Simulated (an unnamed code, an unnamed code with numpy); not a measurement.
## BaS: band edges, effective masses and transport

Aim: where do the bands of BaS have their extrema, how heavy are electrons and holes, and what Seebeck coefficient follows?

Calculated with the unnamed code; DFT PBE, scalar-relativistic, plane waves, PseudoDojo norm-conserving pseudopotentials.

Report form: the programs' logs are mostly left out.

### 1. The starting structure

Symmetry: Fm-3m, No. 225, cubic system. Conventional cell: a = 6.388 Å, b = 6.388 Å, c = 6.388 Å, α = 90.00°, β = 90.00°, γ = 90.00°. Nearest to Ba lie 6 S at 3.19 Å. Nearest to S lie 6 Ba at 3.19 Å. Farther neighbours and most contacts between anions are not listed.

As a file:

```cif
data_structure
_symmetry_space_group_name_H-M 'P 1'
_symmetry_Int_Tables_number 1
_cell_length_a 4.5166
_cell_length_b 4.5166
_cell_length_c 4.5166
_cell_angle_alpha 60.000
_cell_angle_beta 60.000
_cell_angle_gamma 60.000
_cell_volume 65.15
loop_
_atom_site_label
_atom_site_type_symbol
_atom_site_fract_x
_atom_site_fract_y
_atom_site_fract_z
_atom_site_occupancy
Ba1 Ba 0.00000 0.00000 0.00000 1
S2 S 0.50000 0.50000 0.50000 1
```

### 2. A first look on a coarse mesh

A coarse mesh with broad smearing shows cheaply whether there is a gap and how far the cell is from rest. The later settings follow from it.

input.yaml reads:

```yaml
crystal:
  lattice:
    - [0.0, 3.19375, 3.19375]
    - [3.19375, 0.0, 3.19375]
    - [3.19375, 3.19375, 0.0]
  atoms:
    - { symbol: Ba, position: [0.0, 0.0, 0.0] }
    - { symbol: S, position: [0.5, 0.5, 0.5] }
kpoints:
  mp_grid: { grid: [6, 6, 6] }
hamiltonian:
  xc: pbe
  pseudopotentials: { kind: nc, accuracy: standard }
scf:
  occupations: { method: gaussian, width: 0.1 }
output:
  forces: true
  stress: true
  eigenvalues: true
```

Command:

```sh
$ dft run input.yaml --threads 4 --pin off --max-ram 9216MiB --backend cpu --events-out ev --progress --plain --runs-dir out
```

Run time: 2.5 s. Hardware: 4 threads of Intel Xeon at 2.50GHz (Skylake/Cascade Lake), shared host; peak memory 0.39 GiB; 5.9 s of CPU time.

This step gave:

```yaml
free_energy: -1065.5582 eV
pressure: 0.7808 GPa
energy_per_atom: -532.7791 eV
volume_per_atom: 32.58 Å³/atom
vbm_k: 0, 0, 0
cbm_k: 0, -0.5, -0.5
gap_on_the_ground_state_mesh: 2.209 eV
direct_gap_on_the_ground_state_mesh: 2.315 eV
```

The cell starts near rest (0.8 GPa), and the mesh shows a gap of 2.21 eV.

### 3. Relaxation

Band edges move by tens of meV for each per cent of volume, so cell and ions are relaxed before anything is read from the bands.

input.yaml, the sections that differ from step 2:

```yaml
kpoints:
  mp_grid: { grid: [8, 8, 8] }
scf:
  occupations: { method: gaussian, width: 0.02 }
relax:
  adjacent_minimum: "off"
  f_tol: 0.005
  max_steps: 80
  cell: { stress_tol: 0.05 }
# crystal, hamiltonian, output: as in step 2
```

Run time: 14 s. Hardware: 4 threads; peak memory 0.45 GiB; 42 s of CPU time.

The steps of the relaxation:

```csv
step,energy less that of the first step (eV),largest force component (eV/Å),pressure (GPa),volume (Å³)
1,0.0000,0.0000,0.78,65.15
2,-0.0026,0.0000,-0.21,66.66
3,-0.0028,0.0000,-0.01,66.34
4*,-0.0028,0.0000,-0.01,66.34
```

Relaxation steps marked * repeat the geometry before them on a plane-wave basis chosen anew for their cell, so energy and pressure can jump there.

The run keeps the 48 symmetry operations that it works with, so distortions that break them were not tested.

```
conventional cell, symmetrised  before  after  change
                         a (Å)   6.388  6.426  +0.6 %
                         b (Å)   6.388  6.426  +0.6 %
                         c (Å)   6.388  6.426  +0.6 %
              volume (Å³/atom)   32.58  33.17  +1.8 %
```

Final coordinates:

```cif
data_structure
_symmetry_space_group_name_H-M 'P 1'
_symmetry_Int_Tables_number 1
_cell_length_a 4.5439
_cell_length_b 4.5439
_cell_length_c 4.5439
_cell_angle_alpha 60.000
_cell_angle_beta 60.000
_cell_angle_gamma 60.000
_cell_volume 66.34
loop_
_atom_site_label
_atom_site_type_symbol
_atom_site_fract_x
_atom_site_fract_y
_atom_site_fract_z
_atom_site_occupancy
Ba1 Ba 0.00000 0.00000 0.00000 1
S2 S 0.50000 0.50000 0.50000 1
```

This step gave:

```
free energy                         : -1065.5611 eV
pressure                            : -0.005541 GPa
energy per atom                     : -532.7806 eV
volume per atom                     : 33.17 Å³/atom
gap on the ground-state mesh        : 2.235 eV
direct gap on the ground-state mesh : 2.351 eV
```

The relaxation ends with a pressure of -0.01 GPa.

### 4. Tight relaxation

The runs that follow take small differences, which need a base closer to rest than an ordinary relaxation gives.

input.yaml, the sections that differ from step 3:

```yaml
crystal:
  lattice:
    - [0.0, 3.2130399784, 3.2130399784]
    - [3.2130399784, 0.0, 3.2130399784]
    - [3.2130399784, 3.2130399784, 0.0]
  atoms:
    - { symbol: Ba, position: [0.0, 0.0, 0.0] }
    - { symbol: S, position: [0.5, 0.5, 0.5] }
scf:
  occupations: { method: fixed }
relax:
  adjacent_minimum: "off"
  f_tol: 0.001
  max_steps: 60
  cell: { stress_tol: 0.01 }
# kpoints, hamiltonian, output: as in step 3
```

The job ended after 8.3 s (4 threads; peak memory 0.45 GiB; 24 s of CPU time).

Little changed from the start: no atom moved by 0.005 Å and no cell edge by 0.1 %.

### 5. Bands over the whole zone

A mesh of 14×14×14 points at fixed density shows where the extrema lie and feeds the interpolation.

input.yaml, the sections that differ from step 4:

```yaml
kpoints:
  mp_grid: { grid: [8, 8, 8] }
  band_path:
    path:
      - [[0.0, 0.0, 0.0], [0.5, 0.0, 0.5], [0.625, 0.25, 0.625]]
      - [[0.375, 0.375, 0.75], [0.0, 0.0, 0.0], [0.5, 0.5, 0.5], [0.5, 0.25, 0.75], [0.5, 0.0, 0.5]]
    npoints: 8
scf:
  occupations: { method: gaussian, width: 0.01 }
  n_extra_bands: 8
output:
  eigenvalues: true
  boltztrap: { nscf_kmesh: [14, 14, 14] }
checkpoint:
  read: start.run
  write: ck
  compress: false
  write_wavefunctions: false
  write_every: 100000
# crystal, hamiltonian: as in step 4
# relax: removed
```

The job ended after 14 s (4 threads; peak memory 0.43 GiB).

Electronic bands along the path, in eV, zero at the Fermi level of the run; v1 is the highest filled band, c1 the lowest empty one:

```
    point     v3     v2     v1    c1    c2    c3    c4
        Γ  -1.12  -1.12  -1.12  2.48  2.85  2.85  2.85
  halfway  -2.32  -1.26  -1.26  1.78  3.58  4.22  4.59
        X  -1.59  -1.23  -1.23  1.12  4.86  4.89  6.39
  halfway  -1.59  -1.49  -1.37  1.43  5.18  5.20  5.63
        U  -1.99  -1.66  -1.60  2.23  4.75  5.45  5.57
jump to K  -1.99  -1.66  -1.60  2.23  4.75  5.45  5.57
  halfway  -2.43  -1.92  -1.41  2.96  3.63  3.88  4.76
        Γ  -1.12  -1.12  -1.12  2.48  2.85  2.85  2.85
  halfway  -2.19  -1.68  -1.68  2.99  3.67  3.67  4.24
        L  -2.94  -2.10  -2.10  4.39  4.46  5.22  5.22
  halfway  -2.50  -1.90  -1.82  3.55  3.74  5.51  5.69
        W  -2.15  -1.55  -1.55  3.17  3.17  5.16  5.72
  halfway  -1.73  -1.60  -1.39  1.73  4.96  4.99  5.74
        X  -1.59  -1.23  -1.23  1.12  4.86  4.89  6.39
```

The path shows an indirect gap of 2.23 eV (valence top at Γ, conduction bottom at X). The least direct gap is 2.35 eV.

### 6. Curvature at the band edges

Central differences along 13 directions give the curvature at each extremum. Two step lengths are used, which the caption names.

input.yaml, the sections that differ from step 5:

```yaml
kpoints:
  mp_grid: { grid: [8, 8, 8] }
output:
  eigenvalues: true
  eigenstates:
    kpoints:
      - [0.0, -0.5, -0.5]
      - [0.0, -0.49590903, -0.49590903]
      - [0.00409097, -0.5, -0.49590903]
      - [0.00409097, -0.49590903, -0.5]
      - [0.002892752, -0.497107248, -0.494214495]
      - [-0.002892752, -0.497107248, -0.5]
      - [0.002892752, -0.494214495, -0.497107248]
      - [-0.002892752, -0.5, -0.497107248]
      [... 151 more points cut here ...]
# crystal, hamiltonian, scf, checkpoint: as in step 5
```

Wall time 17 s (4 threads); peak memory 0.51 GiB.

Numbers from this step:

- gap: 2.235 eV
- least direct gap at the extrema: 2.351 eV

Principal masses from central differences at 0.008 and 0.03 1/Å; none where several bands meet, where no mass tensor could be fitted or where the gap at the point is too small for a parabola. Band extrema:

| band | point | k1 | k2 | k3 | valleys in the zone | degeneracy | E - E_VBM (eV) | direct gap there (eV) | m1 (m_e) | m2 (m_e) | m3 (m_e) | DOS mass of one valley (m_e) | conductivity mass (m_e) | non-parabolicity (1/eV) |
| --- | --- | --- | --- | --- | --- | --- | --- | --- | --- | --- | --- | --- | --- | --- |
| conduction | X | 0 | -0.5 | -0.5 | 3 | 1 | 2.235 | 2.351 | 0.339 | 0.339 | 1.3 | 0.531 | 0.45 | - |
| valence | Γ | 0 | 0 | 0 | 1 | 3 | 0 | 3.594 | - | - | - | - | - | - |
| valence | X | 0 | -0.5 | -0.5 | 3 | 2 | -0.1168 | 2.351 | - | - | - | - | - | - |

Cartesian directions of the cell. Directional masses, by row:

```
      band  point  branch from the edge  offset from the edge (eV)  m along 100 (m_e)  m along 010 (m_e)  m along 001 (m_e)  m along 110 (m_e)  m along 101 (m_e)  m along 011 (m_e)  m along 111 (m_e)
conduction      X                     1                          0                1.3              0.339              0.339              0.538              0.538              0.339               0.45
   valence      Γ                     1                          0               2.72               2.72               2.72               2.71               2.71               2.71              0.823
   valence      Γ                     2                          0               2.72               2.72               2.72              0.609              0.609              0.609              0.823
   valence      Γ                     3                          0               0.23               0.23               0.23              0.325              0.325              0.325              0.377
   valence      X                     1                          0               8.19               1.11               1.11               1.96               1.96              0.782               1.12
   valence      X                     2                          0               8.19              0.343              0.343               0.66               0.66              0.394              0.577
```

The band alignment (eV, zero at the valence-band maximum):

```
              energy (eV)
conduction X         2.23
   valence Γ         0.00
   valence Γ         0.00
   valence Γ         0.00
   valence X        -0.12
   valence X        -0.12
```

The refined gap is 2.235 eV, within a few meV of the value on the ground-state mesh. The valence top is threefold here, which spin–orbit coupling would split.

### 7. Boltzmann transport at constant relaxation time

Boltzmann transport with one relaxation time: doping only moves the chemical potential, and τ drops out of the Seebeck and Hall coefficients.

This step: DFT PBE, scalar-relativistic, plane waves, PseudoDojo norm-conserving pseudopotentials (unnamed code with numpy post-processing).

This step gave:

- hole density-of-states mass at 300 K: 2.65 m_e, all valleys
- electron density-of-states mass at 300 K: 1.12 m_e, all valleys; rough where light
- gap used: 2.235 eV

Rigid bands, constant relaxation time; rows that the mesh does not resolve are left out; x, y and z agree. Transport, by row, the first 40 of 48 rows:

| T (K) | doping (cm^-3, + holes) | mu - E_VBM (eV) | S x (uV/K) | sigma/tau x (1/(Ω m s)) | kappa_e/tau x (W/(m K s)) | S² sigma/tau x (W/(m K² s)) | R_H, B along z (cm³/C) | Lorenz number (1e-8 V²/K²) | conductivity mass (m_e) | minority/majority carriers | mean S with tau ~ 1/DOS (uV/K) |
| --- | --- | --- | --- | --- | --- | --- | --- | --- | --- | --- | --- |
| 300 | -1.00e21 | 2.548 | -34.6 | 5.58e19 | 4.02e14 | 6.69e10 | -0.00561 | 2.4 | 0.505 | 1.70e-44 | -20.2 |
| 300 | -3.00e20 | 2.375 | -71.5 | 1.79e19 | 1.20e14 | 9.16e10 | -0.0187 | 2.23 | 0.472 | 4.50e-41 | -48.3 |
| 300 | -1.00e20 | 2.295 | -133.3 | 6.09e18 | 3.73e13 | 1.08e11 | -0.0557 | 2.04 | 0.463 | 3.00e-39 | -99.3 |
| 300 | -3.00e19 | 2.244 | -221.5 | 1.84e18 | 1.06e13 | 9.02e10 | -0.186 | 1.92 | 0.46 | 7.30e-38 | -178.7 |
| 300 | -1.00e19 | 2.209 | -311.2 | 6.14e17 | 3.45e12 | 5.94e10 | -0.558 | 1.87 | 0.459 | 8.30e-37 | -265 |
| 300 | -3.00e18 | 2.176 | -413.1 | 1.84e17 | 1.02e12 | 3.14e10 | -1.86 | 1.85 | 0.459 | 1.00e-35 | -365.6 |
| 300 | -1.00e18 | 2.147 | -507.3 | 6.14e16 | 3.41e11 | 1.58e10 | -5.58 | 1.85 | 0.459 | 9.20e-35 | -459.4 |
| 300 | -1.00e17 | 2.087 | -705.4 | 6.14e15 | 3.40e10 | 3.06e9 | -55.8 | 1.85 | 0.459 | 9.30e-33 | -657.4 |
| 300 | 1.00e17 | 0.1806 | 860.4 | 3.08e15 | 2.20e10 | 2.28e9 | 50.6 | 2.38 | 0.915 | 9.30e-33 | 763.4 |
| 300 | 1.00e18 | 0.1211 | 662.1 | 3.08e16 | 2.20e11 | 1.35e10 | 5.06 | 2.38 | 0.915 | 9.30e-35 | 565.2 |
| 300 | 3.00e18 | 0.0925 | 567.7 | 9.24e16 | 6.59e11 | 2.98e10 | 1.68 | 2.38 | 0.915 | 1.00e-35 | 471 |
| 300 | 1.00e19 | 0.061 | 464.7 | 3.08e17 | 2.20e12 | 6.65e10 | 0.504 | 2.38 | 0.915 | 9.10e-37 | 368.8 |
| 300 | 3.00e19 | 0.0314 | 372.3 | 9.22e17 | 6.59e12 | 1.28e11 | 0.166 | 2.38 | 0.917 | 9.70e-38 | 278.3 |
| 300 | 1.00e20 | -0.0035 | 275.7 | 3.06e18 | 2.20e13 | 2.32e11 | 0.0484 | 2.4 | 0.921 | 7.50e-39 | 186.7 |
| 300 | 3.00e20 | -0.0416 | 197.5 | 9.07e18 | 6.64e13 | 3.54e11 | 0.0151 | 2.44 | 0.932 | 5.70e-40 | 113.8 |
| 300 | 1.00e21 | -0.097 | 135.2 | 2.90e19 | 2.12e14 | 5.31e11 | 0.00413 | 2.44 | 0.97 | 2.00e-41 | 46.5 |
| 600 | -1.00e21 | 2.541 | -67.6 | 5.57e19 | 7.65e14 | 2.55e11 | -0.00562 | 2.29 | 0.506 | 2.20e-22 | -42.2 |
| 600 | -3.00e20 | 2.36 | -129.2 | 1.76e19 | 2.18e14 | 2.94e11 | -0.0187 | 2.06 | 0.48 | 2.50e-20 | -93.6 |
| 600 | -1.00e20 | 2.264 | -208.3 | 5.97e18 | 6.87e13 | 2.59e11 | -0.056 | 1.92 | 0.472 | 4.80e-19 | -166.7 |
| 600 | -3.00e19 | 2.187 | -306 | 1.80e18 | 2.01e13 | 1.69e11 | -0.186 | 1.86 | 0.469 | 7.00e-18 | -261 |
| 600 | -1.00e19 | 2.126 | -398.9 | 6.02e17 | 6.63e12 | 9.57e10 | -0.559 | 1.84 | 0.468 | 6.80e-17 | -352.6 |
| 600 | -3.00e18 | 2.062 | -502 | 1.81e17 | 1.98e12 | 4.55e10 | -1.86 | 1.83 | 0.468 | 7.80e-16 | -455.3 |
| 600 | -1.00e18 | 2.005 | -596.5 | 6.02e16 | 6.60e11 | 2.14e10 | -5.59 | 1.83 | 0.468 | 7.10e-15 | -549.6 |
| 600 | -1.00e17 | 1.886 | -794.8 | 6.02e15 | 6.60e10 | 3.80e9 | -55.9 | 1.83 | 0.468 | 7.10e-13 | -747.9 |
| 600 | 1.00e17 | 0.4398 | 992.5 | 2.77e15 | 3.29e10 | 2.73e9 | 43.4 | 1.98 | 1.02 | 7.10e-13 | 888.1 |
| 600 | 1.00e18 | 0.3207 | 794.1 | 2.77e16 | 3.29e11 | 1.75e10 | 4.34 | 1.98 | 1.02 | 7.10e-15 | 689.7 |
| 600 | 3.00e18 | 0.2639 | 699.5 | 8.31e16 | 9.88e11 | 4.07e10 | 1.45 | 1.98 | 1.02 | 7.90e-16 | 595.1 |
| 600 | 1.00e19 | 0.2015 | 595.9 | 2.77e17 | 3.29e12 | 9.84e10 | 0.434 | 1.98 | 1.02 | 7.10e-17 | 491.7 |
| 600 | 3.00e19 | 0.1442 | 501.8 | 8.30e17 | 9.84e12 | 2.09e11 | 0.144 | 1.98 | 1.02 | 7.80e-18 | 397.9 |
| 600 | 1.00e20 | 0.0804 | 399.8 | 2.76e18 | 3.25e13 | 4.41e11 | 0.043 | 1.97 | 1.02 | 6.80e-19 | 297.3 |
| 600 | 3.00e20 | 0.0194 | 309.6 | 8.20e18 | 9.53e13 | 7.86e11 | 0.0141 | 1.94 | 1.03 | 7.00e-20 | 210.5 |
| 600 | 1.00e21 | -0.0556 | 217.9 | 2.66e19 | 2.96e14 | 1.26e12 | 0.00409 | 1.86 | 1.06 | 4.90e-21 | 129.4 |
| 900 | -1.00e21 | 2.529 | -97.4 | 5.54e19 | 1.08e15 | 5.26e11 | -0.00562 | 2.17 | 0.508 | 8.30e-15 | -64.6 |
| 900 | -3.00e20 | 2.333 | -172.8 | 1.73e19 | 3.09e14 | 5.16e11 | -0.0187 | 1.99 | 0.489 | 3.50e-13 | -131.2 |
| 900 | -1.00e20 | 2.216 | -257.8 | 5.85e18 | 9.97e13 | 3.89e11 | -0.0561 | 1.89 | 0.482 | 4.70e-12 | -212.5 |
| 900 | -3.00e19 | 2.111 | -358 | 1.76e18 | 2.95e13 | 2.26e11 | -0.187 | 1.86 | 0.479 | 6.10e-11 | -310.9 |
| 900 | -1.00e19 | 2.022 | -451.7 | 5.89e17 | 9.78e12 | 1.20e11 | -0.56 | 1.85 | 0.479 | 5.70e-10 | -404 |
| 900 | -3.00e18 | 1.928 | -555.1 | 1.77e17 | 2.93e12 | 5.44e10 | -1.87 | 1.84 | 0.478 | 6.50e-9 | -507.2 |
| 900 | -1.00e18 | 1.842 | -649.6 | 5.89e16 | 9.76e11 | 2.49e10 | -5.6 | 1.84 | 0.478 | 5.80e-8 | -601.7 |
| 900 | -1.00e17 | 1.663 | -848 | 5.89e15 | 9.77e10 | 4.24e9 | -56 | 1.84 | 0.478 | 5.90e-6 | -800 |

Mean of the diagonal. Seebeck coefficient against p-type doping:

| p-type doping (cm^-3) | 300 K (μV/K) | 600 K (μV/K) | 900 K (μV/K) |
| --- | --- | --- | --- |
| 1.0e17 | 860 | 992 | 1050 |
| 1.0e18 | 662 | 794 | 852 |
| 3.0e18 | 568 | 700 | 757 |
| 1.0e19 | 465 | 596 | 653 |
| 3.0e19 | 372 | 502 | 559 |
| 1.0e20 | 276 | 400 | 455 |
| 3.0e20 | 198 | 310 | 362 |
| 1.0e21 | 135 | 218 | 262 |

Table of density of states by energy, zero at the valence-band maximum; read off at these points:

```
energy (eV)  density of states (states/eV/cell)
      -1.50                                1.67
      -1.40                                2.56
      -1.30                                2.76
      -1.22                                3.20
      -1.20                                3.09
      -1.10                                2.20
      -1.00                                1.72
      -0.90                                6.19
      -0.80                                5.52
      -0.70                                5.38
      -0.60                                5.58
      -0.50                                7.92
      -0.48                                9.32
      -0.40                                5.14
      -0.30                                4.00
      -0.20                                3.57
      -0.10                               0.899
       0.00                               0.035
       0.10                                   0
       0.20                                   0
       0.30                                   0
       0.40                                   0
       0.50                                   0
       0.60                                   0
       0.70                                   0
       0.80                                   0
       0.90                                   0
       1.00                                   0
       1.10                                   0
       1.20                                   0
       1.30                                   0
       1.40                                   0
       1.50                                   0
       1.60                                   0
       1.70                                   0
       1.80                                   0
       1.90                                   0
       2.00                                   0
       2.10                                   0
       2.20                                   0
       2.30                               0.142
       2.40                               0.230
       2.50                                0.32
       2.60                               0.402
       2.70                               0.377
       2.80                               0.497
       2.90                               0.563
       3.00                               0.583
       3.10                               0.679
       3.20                               0.728
       3.30                               0.723
       3.40                               0.873
       3.50                               0.899
       3.60                                1.04
       3.70                                1.02
```

Settings: bands on 14×14×14 points, 692 star functions (5 a point), sums on 90×90×90; no shift of the gap.

The thermal density-of-states mass of electrons, 1.1 mₑ, agrees with 1.1 mₑ from the curvature and the valley count.

### 8. Outcome

| Property | Result |
| --- | --- |
| gap | 2.235 eV, indirect |
| valence-band maximum | Γ |
| conduction-band minimum | X |
| electron masses (mₑ) | 0.339, 0.339, 1.3 |
| electron valleys | 3 |
| hole masses along [100], from the top branch down (mₑ) | 2.72, 2.72, 0.23 |
| hole masses along [111], from the top branch down (mₑ) | 0.823, 0.823, 0.377 |
| Seebeck coefficient at 300 K, n-type 1e19 cm⁻³ (x, y, z) | -311, -311, -311 µV/K |
| Seebeck coefficient at 300 K, p-type 1e19 cm⁻³ (x, y, z) | 465, 465, 465 µV/K |

What this shows: BaS has an indirect gap of 2.23 eV at this level, from Γ to X, with conductivity masses of 0.45 mₑ (from the curvature) for electrons and 0.92 mₑ (thermal average) for holes. The conduction valley is strongly anisotropic: its heaviest mass is 3.8 times its lightest. The valence top is 3-fold degenerate, so holes have several branches whose masses depend on direction. Spin–orbit coupling, left out here, would split a branch off, which lowers the hole density of states and the p-type Seebeck coefficient. At 1e20 cm⁻³ and 300 K the power factor over τ is larger for holes, by a factor of 2.1; equal relaxation times are assumed, which favours heavy bands. Between 1e17 and 1e18 cm⁻³ the Seebeck coefficient of holes falls by 198 µV/K, the (k/e) ln 10 = 198 µV/K a decade of a non-degenerate gas. At 300 K and 1e18 cm⁻³ the holes give a Lorenz number of 2.38e-8 V²/K², against 1.86e-8 for one parabolic band: non-parabolic or further bands raise it, and so does an edge that the interpolation resolves poorly, so the value is rough. Semilocal functionals usually give gaps that are too small, and light masses that are too light along with them. Spin–orbit coupling is left out, which can shift and split bands of the heavier elements.

[Launcher and loader lines and one remark on files are left out of these logs.]

[Logs are printed without paths, hosts, clocks, repeated set-up lines and the standing remarks that a program may print on its own settings, such as how far it seeks lower states.]

[Hosts, paths, dates, database ids (printed as entryN), source tags and the programs' standing remarks are cut or masked in the printed files.]
